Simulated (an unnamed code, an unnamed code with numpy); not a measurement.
# TlCl: band edges against volume, part 3 of 3

Wanted: the band edges of TlCl over a range of volumes. The cell was relaxed beforehand at this level; its volume lies 10.6 % under that of the starting entry.

unnamed code; DFT LDA, scalar-relativistic, plane waves, PAW.

So far, gap on the ground-state mesh (eV): step 2 (tight relaxation) 1.57; step 3 (another volume, V/V0 1.06) 1.73; step 5 (effective masses, V/V0 1.06) 1.73; step 8 (effective masses, V/V0 1.03) 1.65; step 11 (effective masses, V/V0 0.97) 1.48.

The database entry behind the starting cell differs from later determinations by our own check (0.1 to 0.3 % short, probably kX units), so it need not match the best structure at ambient conditions.

### 14. Curvature at the band edges, V/V0 0.94

input.yaml reads:

```yaml
crystal:
  lattice:
    - [3.6185728946, 0.0, 0.0]
    - [0.0, 3.6185728946, 0.0]
    - [0.0, 0.0, 3.6185728946]
  atoms:
    - { symbol: Tl, position: [0.0, 0.0, 0.0] }
    - { symbol: Cl, position: [0.5, 0.5, 0.5] }
kpoints:
  mp_grid: { grid: [8, 8, 8] }
hamiltonian:
  xc: lda
scf:
  occupations: { method: gaussian, width: 0.01 }
  n_extra_bands: 8
output:
  eigenvalues: true
  eigenstates:
    kpoints:
      - [0.0, 0.0, -0.5]
      - [0.00460731, 0.0, -0.5]
      - [0.0, 0.00460731, -0.5]
      - [0.0, 0.0, -0.49539269]
      - [0.00325786, 0.00325786, -0.5]
      - [0.00325786, -0.00325786, -0.5]
      - [0.00325786, 0.0, -0.49674214]
      - [0.00325786, 0.0, -0.50325786]
      [... 151 more points cut here ...]
checkpoint:
  read: start.run
  write: ck
  compress: false
  write_wavefunctions: false
  write_every: 100000
```

Run with:

```
$ dft run input.yaml --threads 4 --pin off --max-ram 8192MiB --backend cpu --events-out ev --progress --plain --runs-dir out
```

Numbers of over 12 decimals in the logs are rounded to 6 here.

Output:

```text
[...]
Crystal: 2 atoms, lattice volume = 47.382 Å³
Basis set: ecut = 420 eV, 925 PW (Γ)
Bands: 18, of which v1, the nominal top of the filled ones, is band 10 counted from 1 (9 counted from 0)
Symmetry: 48 space group operations
[...]
k-points: 35 of 512
[...]
--- Band table (eV; the first three rows and the last of 35) ---
  k-point 0: bands = [... 6 lower, 2.3615, 5.1149, 5.1149, 5.1149, 14.6057, 14.6057, 15.8493, 15.8493, ... 4 higher]
  k-point 1: bands = [... 6 lower, 2.0579, 5.2049, 5.2049, 5.3669, 13.7260, 14.6784, 15.5174, 15.5174, ... 4 higher]
  k-point 2: bands = [... 6 lower, 1.4457, 5.4315, 5.4315, 5.9748, 11.8716, 14.7689, 14.7689, 14.8781, ... 4 higher]
  k-point 34: bands = [... 6 lower, 4.6002, 4.6002, 4.6002, 5.3755, 9.0771, 9.0771, 9.0771, 21.1366, ... 4 higher]
[key lines of the parts left out:]
SCF converged after 3 iterations
Free energy (F): -12192.430136 eV
Fermi energy:    8.242306 eV
```

Wall time 1.4 s (4 threads of Arm Neoverse V2, shared host); peak memory 0.31 GiB.

At V/V0 = 0.94 the gap is 1.38 eV, from X to X, against 1.48 eV (X to X) at 0.97.

### 15. Another volume, V/V0 0.9

The next volume of the series.

The cell differs from the one that the last finished run ended in (a 3.619 → 3.566 Å, b 3.619 → 3.566 Å, c 3.619 → 3.566 Å).

input.yaml reads:

```yaml
crystal:
  lattice:
    - [3.5664998575, 0.0, 0.0]
    - [0.0, 3.5664998575, 0.0]
    - [0.0, 0.0, 3.5664998575]
  atoms:
    - { symbol: Tl, position: [0.0, 0.0, 0.0] }
    - { symbol: Cl, position: [0.5, 0.5, 0.5] }
kpoints:
  mp_grid: { grid: [8, 8, 8] }
hamiltonian:
  xc: lda
scf:
  occupations: { method: gaussian, width: 0.02 }
output:
  forces: true
  stress: true
  eigenvalues: true
```

Output:

```text
[...]
Crystal: 2 atoms, lattice volume = 45.366 Å³
Basis set: ecut = 420 eV, 895 PW (Γ)
Bands: 14, of which v1, the nominal top of the filled ones, is band 10 counted from 1 (9 counted from 0)
Symmetry: 48 space group operations
[...]
k-points: 35 of 512
[...]
P = ⅓ Tr σ = 5.1816 GPa (51.816 kbar)
--- Band table (eV; the first three rows and the last of 35) ---
  k-point 0: bands = [... 6 lower, 2.9892, 5.6107, 5.6107, 5.6107, 15.1970, 15.1970, 16.7763, 16.7763]
  k-point 1: bands = [... 6 lower, 2.6255, 5.7096, 5.7096, 5.9125, 14.4721, 15.2617, 16.3941, 16.3941]
  k-point 2: bands = [... 6 lower, 1.9236, 5.9590, 5.9590, 6.5932, 12.6413, 15.4383, 15.5525, 15.5525]
  k-point 34: bands = [... 6 lower, 5.1059, 5.1059, 5.1059, 6.1489, 9.5925, 9.5925, 9.5925, 22.1618]
[key lines of the parts left out:]
SCF converged after 6 iterations
Free energy (F): -12192.381003 eV
Fermi energy:    8.938105 eV
```

Wall time 0.41 s (4 threads); peak memory 0.3 GiB.

The run ends at a pressure of 5.18 GPa.

### 16. Band mesh and path, band mesh 14×14×14, V/V0 0.9

input.yaml, the sections that differ from step 15:

```yaml
kpoints:
  mp_grid: { grid: [8, 8, 8] }
  band_path:
    path:
      - [[0.0, 0.0, 0.0], [0.0, 0.5, 0.0], [0.5, 0.5, 0.0], [0.0, 0.0, 0.0], [0.5, 0.5, 0.5], [0.0, 0.5, 0.0]]
      - [[0.5, 0.5, 0.5], [0.5, 0.5, 0.0]]
    npoints: 8
scf:
  occupations: { method: gaussian, width: 0.01 }
  n_extra_bands: 8
output:
  eigenvalues: true
  boltztrap: { nscf_kmesh: [14, 14, 14] }
checkpoint:
  read: start.run
  write: ck
  compress: false
  write_wavefunctions: false
  write_every: 100000
# crystal, hamiltonian: as in step 15
```

Output:

```text
[...]
Crystal: 2 atoms, lattice volume = 45.366 Å³
Basis set: ecut = 420 eV, 895 PW (Γ)
Bands: 18, of which v1, the nominal top of the filled ones, is band 10 counted from 1 (9 counted from 0)
Symmetry: 48 space group operations
[...]
k-points: 35 of 512
[...]
--- Band table (eV; the first three rows and the last of 35) ---
  k-point 0: bands = [... 6 lower, 2.9892, 5.6106, 5.6106, 5.6106, 15.1970, 15.1970, 16.7763, 16.7763, ... 4 higher]
  k-point 1: bands = [... 6 lower, 2.6255, 5.7096, 5.7096, 5.9125, 14.4721, 15.2617, 16.3941, 16.3941, ... 4 higher]
  k-point 2: bands = [... 6 lower, 1.9236, 5.9590, 5.9590, 6.5931, 12.6413, 15.4383, 15.5525, 15.5525, ... 4 higher]
  k-point 34: bands = [... 6 lower, 5.1059, 5.1059, 5.1059, 6.1489, 9.5925, 9.5925, 9.5925, 22.1618, ... 4 higher]
[key lines of the parts left out:]
SCF converged after 3 iterations
Free energy (F): -12192.381003 eV
Fermi energy:    8.938097 eV
```

Wall time 1.1 s (4 threads); peak memory 0.29 GiB; 3.7 s of CPU time.

Electronic bands along the path, in eV, zero at the Fermi level of the run; v1 is the highest filled band, c1 the lowest empty one:

```csv
point,v4,v3,v2,v1,c1,c2,c3
Γ,-5.95,-3.33,-3.33,-3.33,6.26,6.26,7.84
halfway,-7.01,-2.98,-2.98,-2.35,3.70,6.50,6.61
X,-7.79,-2.59,-2.59,-0.62,0.62,5.55,5.55
halfway,-7.15,-4.30,-2.60,-2.15,2.48,4.71,6.54
M,-5.44,-5.44,-4.69,-2.61,4.24,4.24,7.33
halfway,-6.91,-4.42,-2.79,-1.45,3.02,5.01,6.67
Γ,-5.95,-3.33,-3.33,-3.33,6.26,6.26,7.84
halfway,-6.67,-3.92,-3.92,-1.62,3.79,3.79,4.87
R,-3.83,-3.83,-3.83,-2.79,0.65,0.65,0.65
halfway,-6.46,-4.30,-3.31,-2.40,2.55,2.66,6.03
X,-7.79,-2.59,-2.59,-0.62,0.62,5.55,5.55
jump to R,-3.83,-3.83,-3.83,-2.79,0.65,0.65,0.65
halfway,-4.75,-4.75,-4.05,-3.29,2.35,2.35,3.88
M,-5.44,-5.44,-4.69,-2.61,4.24,4.24,7.33
```

The electronic bands as a text plot (rows in eV, shown from -7.8 to 6.6 only):

```
    6.3 |+++++     ++           +++++               + ++       +
    5.7 | +   +++++            +     +                  ++
    5.1 |         ++        ++++      +++++             +     +
    4.5 |  +        ++++++++          ++          ++  ++
    3.9 |   +        ++ ++    +         ++                   + ++
    3.3 |                 +                ++        +
    2.7 |    +      +      +++            +      +  ++      + +
    2.1 |          +                              ++         +
    1.5 |     +   +                        +++  ++++  ++   ++
    0.9 |      +++                           +++++      ++++
    0.3 |
   -0.3 |
   -0.9 |      ****                                     **
   -1.5 |     *    *        ***       ****            **
   -2.1 |   **      *      *         *    *          *
   -2.7 |  *********************   **      ** **  *** *****    **
   -3.3 |***      *  *         *******       *  ********   ****
   -3.9 |          *    **    **      ************   *    ****
   -4.5 |           * **    **               *   ****       *****
   -5.1 |            ** ****               **    *            **
   -5.7 |             ****        *               **            *
   -6.3 |**          *    *    *** **     *         *
   -6.9 |  **       *      ****      *****           *
   -7.5 |    *******                                  ****
         Γ      X      M          Γ            R        X|R     M
```

The path shows a direct gap of 1.24 eV (valence top at X, conduction bottom at X).

### 17. Effective masses, V/V0 0.9

input.yaml, the sections that differ from step 16:

```yaml
kpoints:
  mp_grid: { grid: [8, 8, 8] }
output:
  eigenvalues: true
  eigenstates:
    kpoints:
      - [0.0, 0.0, -0.5]
      - [0.004541009, 0.0, -0.5]
      - [0.0, 0.004541009, -0.5]
      - [0.0, 0.0, -0.495458991]
      - [0.003210978, 0.003210978, -0.5]
      - [0.003210978, -0.003210978, -0.5]
      - [0.003210978, 0.0, -0.496789022]
      - [0.003210978, 0.0, -0.503210978]
      [... 151 more points cut here ...]
# crystal, hamiltonian, scf, checkpoint: as in step 16
```

Output:

```text
[...]
Crystal: 2 atoms, lattice volume = 45.366 Å³
Basis set: ecut = 420 eV, 895 PW (Γ)
Bands: 18, of which v1, the nominal top of the filled ones, is band 10 counted from 1 (9 counted from 0)
Symmetry: 48 space group operations
[...]
k-points: 35 of 512
[...]
--- Band table (eV; the first three rows and the last of 35) ---
  k-point 0: bands = [... 6 lower, 2.9892, 5.6106, 5.6106, 5.6106, 15.1970, 15.1970, 16.7763, 16.7763, ... 4 higher]
  k-point 1: bands = [... 6 lower, 2.6255, 5.7096, 5.7096, 5.9125, 14.4721, 15.2617, 16.3941, 16.3941, ... 4 higher]
  k-point 2: bands = [... 6 lower, 1.9236, 5.9590, 5.9590, 6.5931, 12.6413, 15.4383, 15.5525, 15.5525, ... 4 higher]
  k-point 34: bands = [... 6 lower, 5.1059, 5.1059, 5.1059, 6.1489, 9.5925, 9.5925, 9.5925, 22.1618, ... 4 higher]
[key lines of the parts left out:]
SCF converged after 3 iterations
Free energy (F): -12192.381003 eV
Fermi energy:    8.938097 eV
```

Elapsed: 1.2 s, on 4 threads; peak memory 0.31 GiB; 4.1 s of CPU time.

Principal masses from central differences at 0.008 and 0.03 1/Å; none where several bands meet, where no mass tensor could be fitted or where the gap at the point is too small for a parabola. Band extrema:

```csv
band,point,k1,k2,k3,valleys in the zone,degeneracy,E - E_VBM (eV),direct gap there (eV),m1 (m_e),m2 (m_e),m3 (m_e),DOS mass of one valley (m_e),conductivity mass (m_e),non-parabolicity (1/eV)
conduction,X,0,0,-0.5,3,1,1.243,1.243,0.0931,0.227,0.227,0.169,0.153,0.54
conduction,R,-0.5,-0.5,-0.5,1,3,1.276,3.444,-,-,-,-,-,-
valence,X,0,0,-0.5,3,1,0,1.243,0.115,0.424,0.424,0.275,0.224,0.94
```

At V/V0 = 0.9 the gap is 1.24 eV, from X to X, against 1.38 eV (X to X) at 0.94.

### 18. Another volume, V/V0 0.85

The next volume of the series.

The cell differs from the one that the last finished run ended in (a 3.566 → 3.499 Å, b 3.566 → 3.499 Å, c 3.566 → 3.499 Å).

input.yaml reads:

```yaml
crystal:
  lattice:
    - [3.4991912773, 0.0, 0.0]
    - [0.0, 3.4991912773, 0.0]
    - [0.0, 0.0, 3.4991912773]
  atoms:
    - { symbol: Tl, position: [0.0, 0.0, 0.0] }
    - { symbol: Cl, position: [0.5, 0.5, 0.5] }
kpoints:
  mp_grid: { grid: [8, 8, 8] }
hamiltonian:
  xc: lda
scf:
  occupations: { method: gaussian, width: 0.02 }
output:
  forces: true
  stress: true
  eigenvalues: true
```

Output:

```text
[...]
Crystal: 2 atoms, lattice volume = 42.845 Å³
Basis set: ecut = 420 eV, 847 PW (Γ)
Bands: 14, of which v1, the nominal top of the filled ones, is band 10 counted from 1 (9 counted from 0)
Symmetry: 48 space group operations
[...]
k-points: 35 of 512
[...]
--- Band table (eV; the first three rows and the last of 35) ---
  k-point 0: bands = [... 6 lower, 3.8700, 6.2997, 6.2997, 6.2997, 16.0119, 16.0119, 18.0582, 18.0582]
  k-point 1: bands = [... 6 lower, 3.4128, 6.4119, 6.4119, 6.6807, 15.4802, 16.0645, 17.5982, 17.5982]
  k-point 2: bands = [... 6 lower, 2.5852, 6.6949, 6.6949, 7.4619, 13.7082, 16.2057, 16.6214, 16.6214]
  k-point 34: bands = [... 6 lower, 5.8207, 5.8207, 5.8207, 7.2163, 10.3008, 10.3008, 10.3008, 23.5807]
[key lines of the parts left out:]
SCF converged after 6 iterations
Free energy (F): -12192.269267 eV
Fermi energy:    9.842088 eV
P = ⅓ Tr σ = 9.2317 GPa (92.317 kbar)
```

It took 0.42 s on 4 threads; peak memory 0.29 GiB; 1.1 s of CPU time.

The run ends at a pressure of 9.23 GPa.

### 19. Bands over the whole zone, band mesh 14×14×14, V/V0 0.85

input.yaml, the sections that differ from step 18:

```yaml
kpoints:
  mp_grid: { grid: [8, 8, 8] }
  band_path:
    path:
      - [[0.0, 0.0, 0.0], [0.0, 0.5, 0.0], [0.5, 0.5, 0.0], [0.0, 0.0, 0.0], [0.5, 0.5, 0.5], [0.0, 0.5, 0.0]]
      - [[0.5, 0.5, 0.5], [0.5, 0.5, 0.0]]
    npoints: 8
scf:
  occupations: { method: gaussian, width: 0.01 }
  n_extra_bands: 8
output:
  eigenvalues: true
  boltztrap: { nscf_kmesh: [14, 14, 14] }
checkpoint:
  read: start.run
  write: ck
  compress: false
  write_wavefunctions: false
  write_every: 100000
# crystal, hamiltonian: as in step 18
```

Output:

```text
[...]
Crystal: 2 atoms, lattice volume = 42.845 Å³
Basis set: ecut = 420 eV, 847 PW (Γ)
Bands: 18, of which v1, the nominal top of the filled ones, is band 10 counted from 1 (9 counted from 0)
Symmetry: 48 space group operations
[...]
k-points: 35 of 512
[...]
--- Band table (eV; the first three rows and the last of 35) ---
  k-point 0: bands = [... 6 lower, 3.8700, 6.2997, 6.2997, 6.2997, 16.0119, 16.0119, 18.0582, 18.0582, ... 4 higher]
  k-point 1: bands = [... 6 lower, 3.4128, 6.4119, 6.4119, 6.6807, 15.4802, 16.0644, 17.5982, 17.5982, ... 4 higher]
  k-point 2: bands = [... 6 lower, 2.5852, 6.6949, 6.6949, 7.4618, 13.7082, 16.2057, 16.6214, 16.6214, ... 4 higher]
  k-point 34: bands = [... 6 lower, 5.8207, 5.8207, 5.8207, 7.2163, 10.3008, 10.3008, 10.3008, 23.5807, ... 4 higher]
[key lines of the parts left out:]
SCF converged after 3 iterations
Free energy (F): -12192.269267 eV
Fermi energy:    9.842083 eV
```

It took 1.1 s on 4 threads; peak memory 0.29 GiB.

### 20. Effective masses, V/V0 0.85

input.yaml, the sections that differ from step 19:

```yaml
kpoints:
  mp_grid: { grid: [8, 8, 8] }
output:
  eigenvalues: true
  eigenstates:
    kpoints:
      - [-0.5, -0.5, -0.5]
      - [-0.495544691, -0.5, -0.5]
      - [-0.5, -0.495544691, -0.5]
      - [-0.5, -0.5, -0.495544691]
      - [-0.496849621, -0.496849621, -0.5]
      - [-0.496849621, -0.503150379, -0.5]
      - [-0.496849621, -0.5, -0.496849621]
      - [-0.496849621, -0.5, -0.503150379]
      [... 151 more points cut here ...]
# crystal, hamiltonian, scf, checkpoint: as in step 19
```

Output:

```text
[...]
Crystal: 2 atoms, lattice volume = 42.845 Å³
Basis set: ecut = 420 eV, 847 PW (Γ)
Bands: 18, of which v1, the nominal top of the filled ones, is band 10 counted from 1 (9 counted from 0)
Symmetry: 48 space group operations
[...]
k-points: 35 of 512
[...]
--- Band table (eV; the first three rows and the last of 35) ---
  k-point 0: bands = [... 6 lower, 3.8700, 6.2997, 6.2997, 6.2997, 16.0119, 16.0119, 18.0582, 18.0582, ... 4 higher]
  k-point 1: bands = [... 6 lower, 3.4128, 6.4119, 6.4119, 6.6807, 15.4802, 16.0644, 17.5982, 17.5982, ... 4 higher]
  k-point 2: bands = [... 6 lower, 2.5852, 6.6949, 6.6949, 7.4618, 13.7082, 16.2057, 16.6214, 16.6214, ... 4 higher]
  k-point 34: bands = [... 6 lower, 5.8207, 5.8207, 5.8207, 7.2163, 10.3008, 10.3008, 10.3008, 23.5807, ... 4 higher]
[key lines of the parts left out:]
SCF converged after 3 iterations
Free energy (F): -12192.269267 eV
Fermi energy:    9.842083 eV
```

Elapsed: 1.1 s, on 4 threads; peak memory 0.3 GiB.

At V/V0 = 0.85 the gap is 0.92 eV, from X to R, against 1.24 eV (X to X) at 0.9.

### 21. The series

This step: DFT LDA, scalar-relativistic, plane waves, PAW (unnamed code with numpy post-processing).

Series, by row:

```csv
V/V0,pressure (GPa),gap (eV),VBM,CBM,electron conductivity mass (m_e),hole conductivity mass (m_e)
1.06,-1.89,1.729,X,X,0.203,0.346
1.03,-1.03,1.651,X,X,0.194,0.323
0.97,1.24,1.478,X,X,0.176,0.277
0.94,2.73,1.382,X,X,0.167,0.254
0.9,5.18,1.243,X,X,0.153,0.224
0.85,9.23,0.9175,X,R,0.307,0.186
```

Table of gap by pressure:

```csv
pressure (GPa),gap (eV)
-1.89,1.73
-1.03,1.65
1.24,1.48
2.73,1.38
5.18,1.24
9.23,0.917
```

### 22. Summary of results

| Quantity | Value |
| --- | --- |
| V/V0, first and last | 1.06 and 0.85 |
| pressure (GPa), first and last | -1.89 and 9.23 |
| gap (eV), first and last | 1.729 and 0.9175 |
| CBM, first and last | X and R |
| electron conductivity mass (m_e), first and last | 0.203 and 0.307 |
| hole conductivity mass (m_e), first and last | 0.346 and 0.186 |

In words: A parabola through the 4 points from -1.9 to 2.7 GPa with the conduction minimum at X gives a gap of 1.57 eV and a slope of -78 meV/GPa at zero pressure. The conduction-band minimum moves to another point within the series. The gap narrows with pressure over the whole range. A real crystal may change phase within this range. Semilocal functionals usually give gaps that are too small, and light masses that are too light along with them. Spin–orbit coupling is left out, which can shift and split bands of the heavier elements.

[Launcher and loader lines and one remark on files are left out of these logs.]

[Logs are printed without paths, hosts, clocks, repeated set-up lines and the standing remarks that a program may print on its own settings, such as how far it seeks lower states.]

[Hosts, paths, dates, database ids (printed as entryN), source tags and the programs' standing remarks are cut or masked in the printed files.]
